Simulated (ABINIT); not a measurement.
A series of runs on WS2 (Tungstenite).

Symmetry: R3m, No. 160, trigonal system. Conventional cell: a = 3.158 Å, b = 3.158 Å, c = 18.490 Å, α = 90.00°, β = 90.00°, γ = 120.00°. W has 6 S at 2.39 to 2.42 Å nearest. S has 3 W at 2.39 Å nearest. S has 3 W at 2.42 Å nearest. Farther neighbours and most contacts between anions are not listed.

```xyz
3
Lattice="1.5790 0.9116 6.1633 -1.5790 0.9116 6.1633 0.0000 -1.8233 6.1633" Properties=species:S:1:pos:R:3 pbc="T T T"
W     0.0000    0.0000    0.0000
S     0.0000    0.0000    4.6170
S     0.0000    0.0000    7.7473
```

The cell and positions come from the Crystallography Open Database and are kept as given unless a step says otherwise. Spin-orbit coupling is left out unless a run names it.

One G0W0 run on PBEsol (4×4×4 mesh, 196 bands, screening to 179.6 eV, Godby-Needs plasmon pole) corrected all points of the mesh. The rows give the highest filled level at some of them and its correction, each set counted from its own valence top. Program: ABINIT 10.8.3.

```csv
k point,PBEsol level (eV),correction (eV)
"(0.500, 0.000, 0.000)",-1.745,-0.215
"(-0.250, 0.250, 0.250)",-1.636,-0.237
"(-0.250, 0.500, 0.250)",-1.316,-0.047
Γ,-1.233,-0.087
"(0.250, 0.250, 0.250)",-0.329,-0.073
"(0.500, 0.500, 0.500)",0,0.000
```

**Question.** Fit the values against the PBEsol level by a straight line and predict the withheld point, (0.500, 0.500, 0.250) (PBEsol level = -1.508). How good is the prediction?

Least squares: the means are x = -1.043 and y = -0.110 eV; Σ(x − x̄)(y − ȳ) = 0.2689 and Σ(x − x̄)² = 2.552, so the slope is 0.1053.

correction: 0.000 +0.1053 x eV, with an r.m.s. residual of 0.053 eV. It predicts -0.159 eV; the run gave -0.061 eV, a miss of +0.098 eV, 41 % of the range of the series. The form is too simple for this series.

A rigid shift has slope zero. Here the highest filled band is stretched by 10.5 %, and over these points the correction spans 0.24 eV. The scatter about the line shows that the correction follows the character of each state, not its energy alone.

Limits: not at the basis limit; no spin-orbit coupling.

Wall times in the study that this comes from, which may hold more runs than are used here (ABINIT, PBEsol, WS2, 3 atoms, cutoff 31 Ha), all on 4 MPI ranks of Arm Neoverse V2, shared host:

| run | k-mesh | bands | screening cutoff | frequencies | wall time |
| --- | --- | --- | --- | --- | --- |
| SCF | 8×8×8 | – | – | – | 61 s |
| states at fixed density | 4×4×4 | 204 | – | – | 79 s |
| screening | 4×4×4 | 196 | 6.6 Ha | plasmon pole | 5.9 min |
| G0W0 self-energy | 4×4×4 | 196 | 6.6 Ha | plasmon pole | 16 min |

Each time is that of one step. Some steps read the files of earlier runs, which need not all be listed here.

[Paths, hosts, dates, memory and timing lines, banners, echoed tables and standing remarks are left out of the program output.]

[Logs are printed without paths, hosts, clocks, repeated set-up lines and the standing remarks that a program may print on its own settings, such as how far it seeks lower states.]

[Runs of the session that timed out or met a known fault of the program may be left out.]

[Hosts, paths, dates, database ids (printed as entryN), source tags and the programs' standing remarks are cut or masked in the printed files.]

[G0W0 gaps are taken among the corrected bands and points alone; a level outside them can change the order at an edge.]

[Where the unnamed code stands beside ABINIT at settings called matched, ABINIT's density can come from a denser mesh and the files from another edition; pairs whose starting gaps differed by over 0.03 eV were left out, so agreement reads better than it is.]
